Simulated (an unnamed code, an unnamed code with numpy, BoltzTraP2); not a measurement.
**How the level of theory moves the band edges of BP**

Wanted: gap, extrema and masses of BP under several levels of theory at one cell.

Calculated with the unnamed code; DFT LDA, scalar-relativistic, plane waves, PAW, in the first sound run; inputs show where later runs differ.

Report form: the programs' logs are mostly left out.

### 1. The starting structure

The structure is cubic, space group F-43m (No. 216). Conventional cell: a = 4.538 Å, b = 4.538 Å, c = 4.538 Å, α = 90.00°, β = 90.00°, γ = 90.00°. Nearest to B lie 4 P at 1.97 Å. Nearest to P lie 4 B at 1.97 Å. Farther neighbours are not listed.

### 2. The cell as tabulated

The cell keeps its given size, so that the results do not carry the functional's error in volume. Symmetry or small forces leave the ions in place.

The input, input.yaml:

```yaml
crystal:
  lattice:
    - [0.0, 2.269, 2.269]
    - [2.269, 0.0, 2.269]
    - [2.269, 2.269, 0.0]
  atoms:
    - { symbol: B, position: [0.0, 0.0, 0.0] }
    - { symbol: P, position: [0.75, 0.75, 0.75] }
kpoints:
  mp_grid: { grid: [10, 10, 10] }
hamiltonian:
  xc: lda
scf:
  occupations: { method: gaussian, width: 0.02 }
output:
  forces: true
  stress: true
  eigenvalues: true
  populations: true
  write_density: true
  write_potential: true
  elf: true
  volumetric_format: npy
```

The run is started by

```sh
dft run input.yaml --threads 2 --pin off --max-ram 5120MiB --backend cpu --events-out ev --progress --plain --runs-dir out
```

Run time: 1.1 s. Hardware: 2 threads of Arm Neoverse V1, shared host; peak memory 0.27 GiB.

Numbers from this step:

```yaml
free_energy: -876.6255 eV
pressure: -5.226 GPa
energy_per_atom: -438.3128 eV
volume_per_atom: 11.68 Å³
vbm_k: 0, 0, 0
cbm_k: 0, 0.4, 0.4
gap_on_the_ground_state_mesh: 1.187 eV
direct_gap_on_the_ground_state_mesh: 3.376 eV
```

At this level the gap is 1.19 eV on the k-mesh of the self-consistent run, which can miss the band edges.

### 3. Effective masses

Central differences along 13 directions give the curvature at each extremum. Two step lengths are used, which the caption names.

input.yaml, the sections that differ from step 2:

```yaml
scf:
  occupations: { method: gaussian, width: 0.01 }
  n_extra_bands: 8
output:
  eigenvalues: true
  eigenstates:
    kpoints:
      - [0.0, 0.41258618, 0.41258618]
      - [0.0, 0.415475161, 0.415475161]
      - [0.002888981, 0.41258618, 0.415475161]
      - [0.002888981, 0.415475161, 0.41258618]
      - [0.002042818, 0.414628998, 0.416671815]
      - [-0.002042818, 0.414628998, 0.41258618]
      - [0.002042818, 0.416671815, 0.414628998]
      - [-0.002042818, 0.41258618, 0.414628998]
      [... 98 more points cut here ...]
checkpoint:
  read: start.run
  write: ck
  compress: false
  write_wavefunctions: false
  write_every: 100000
# crystal, kpoints, hamiltonian: as in step 2
```

Wall time 2.1 s (2 threads); peak memory 0.26 GiB.

Numbers from this step:

| Property | Result |
| --- | --- |
| gap | 1.183 eV |
| least direct gap at the extrema | 3.376 eV |

Principal masses from central differences at 0.008 and 0.03 1/Å; none where several bands meet, where no mass tensor could be fitted or where the gap at the point is too small for a parabola. Band extrema:

| band | point | k1 | k2 | k3 | valleys in the zone | degeneracy | E - E_VBM (eV) | direct gap there (eV) | m1 (m_e) | m2 (m_e) | m3 (m_e) | DOS mass of one valley (m_e) | conductivity mass (m_e) | non-parabolicity (1/eV) |
| --- | --- | --- | --- | --- | --- | --- | --- | --- | --- | --- | --- | --- | --- | --- |
| conduction | Γ-X 0.83 | 0 | 0.4126 | 0.4126 | 6 | 1 | 1.183 | 5.115 | 0.225 | 0.225 | 1.23 | 0.396 | 0.309 | - |
| valence | Γ | 0 | 0 | 0 | 1 | 3 | 0 | 3.376 | - | - | - | - | - | - |

The refined gap is 1.183 eV, 4 meV under the value on the ground-state mesh, which misses an extremum. The valence top is threefold here, which spin–orbit coupling would split.

### 4. Ground state, r2SCAN

The same cell under r2SCAN, with the cutoff that its files recommend.

This step: DFT r2SCAN, scalar-relativistic, plane waves, PAW (unnamed code).

input.yaml, the sections that differ from step 3:

```yaml
hamiltonian:
  xc: r2scan
scf:
  occupations: { method: gaussian, width: 0.01 }
output:
  forces: true
  stress: true
  eigenvalues: true
  populations: true
# crystal, kpoints: as in step 3
# checkpoint: removed
```

Wall time 1.8 s (2 threads); peak memory 0.33 GiB; 3.4 s of CPU time.

Numbers from this step:

* free energy: -916.6871 eV
* pressure: -0.1640 GPa
* energy per atom: -458.3436 eV
* gap on the ground-state mesh: 1.416 eV
* direct gap on the ground-state mesh: 3.600 eV

At this level the gap is 1.42 eV on the k-mesh of the self-consistent run, which can miss the band edges.

### 5. Curvature at the band edges, r2SCAN

input.yaml, the sections that differ from step 4:

```yaml
scf:
  occupations: { method: gaussian, width: 0.01 }
  n_extra_bands: 8
output:
  eigenvalues: true
  eigenstates:
    kpoints:
      - [0.0, 0.41413294, 0.41413294]
      - [0.0, 0.417021921, 0.417021921]
      - [0.002888981, 0.41413294, 0.417021921]
      - [0.002888981, 0.417021921, 0.41413294]
      - [0.002042818, 0.416175758, 0.418218576]
      - [-0.002042818, 0.416175758, 0.41413294]
      - [0.002042818, 0.418218576, 0.416175758]
      - [-0.002042818, 0.41413294, 0.416175758]
      [... 98 more points cut here ...]
checkpoint:
  read: start.run
  write: ck
  compress: false
  write_wavefunctions: false
  write_every: 100000
# crystal, kpoints, hamiltonian: as in step 4
```

Run time: 3.4 s. Hardware: 2 threads; peak memory 0.31 GiB; 6.5 s of CPU time.

This step gave:

- gap: 1.412 eV
- least direct gap at the extrema: 3.600 eV

Principal masses from central differences at 0.008 and 0.03 1/Å; none where several bands meet, where no mass tensor could be fitted or where the gap at the point is too small for a parabola. Band extrema:

| band | point | k1 | k2 | k3 | valleys in the zone | degeneracy | E - E_VBM (eV) | direct gap there (eV) | m1 (m_e) | m2 (m_e) | m3 (m_e) | DOS mass of one valley (m_e) | conductivity mass (m_e) | non-parabolicity (1/eV) |
| --- | --- | --- | --- | --- | --- | --- | --- | --- | --- | --- | --- | --- | --- | --- |
| conduction | Γ-X 0.83 | 0 | 0.4141 | 0.4141 | 6 | 1 | 1.412 | 5.591 | 0.219 | 0.219 | 1.29 | 0.395 | 0.302 | - |
| valence | Γ | 0 | 0 | 0 | 1 | 3 | 0 | 3.6 | - | - | - | - | - | - |

The gap goes from 1.18 eV at the first level to 1.41 eV.

### 6. The levels side by side

This step: a comparison of the levels above (unnamed code with numpy post-processing).

Conductivity masses. Electrons: from the curvature at the edge. Holes: thermal values at 300 K, over all valleys and branches. CPU times add up the ground-state, band and mass runs of each level on shared hosts; where the first level's ground state is a relaxation, they do not compare like with like.

| level | gap (eV) | VBM | CBM | electron conductivity mass (mₑ) | hole conductivity mass (mₑ) | CPU (s) |
| --- | --- | --- | --- | --- | --- | --- |
| LDA, PAW | 1.183 | Γ | Γ–X at 0.83 | 0.309 | 0.34 | 21 |
| r2SCAN, PAW | 1.412 | Γ | Γ–X at 0.83 | 0.302 | 0.321 | 32 |

### 7. What came out

- LDA, PAW: gap 1.18 eV, Γ to Γ–X at 0.83, electron conductivity mass 0.309 mₑ
- r2SCAN, PAW: gap 1.41 eV, Γ to Γ–X at 0.83, electron conductivity mass 0.302 mₑ

What this shows: The electron mass moves less than the gap (0.30 to 0.31 mₑ), so the choice among these levels matters little for it. At the common cell the levels leave pressures from -5.2 to -0.2 GPa; each relaxed on its own would give another gap. Every level here is semilocal, and such functionals tend to give gaps that are too small, so their spread is no measure of the error. All levels share one cell, so the differences come from the level of theory, with the cutoffs and files that go with it.

[Launcher and loader lines and one remark on files are left out of these logs.]

[Logs are printed without paths, hosts, clocks, repeated set-up lines and the standing remarks that a program may print on its own settings, such as how far it seeks lower states.]

[Hosts, paths, dates, database ids (printed as entryN), source tags and the programs' standing remarks are cut or masked in the printed files.]
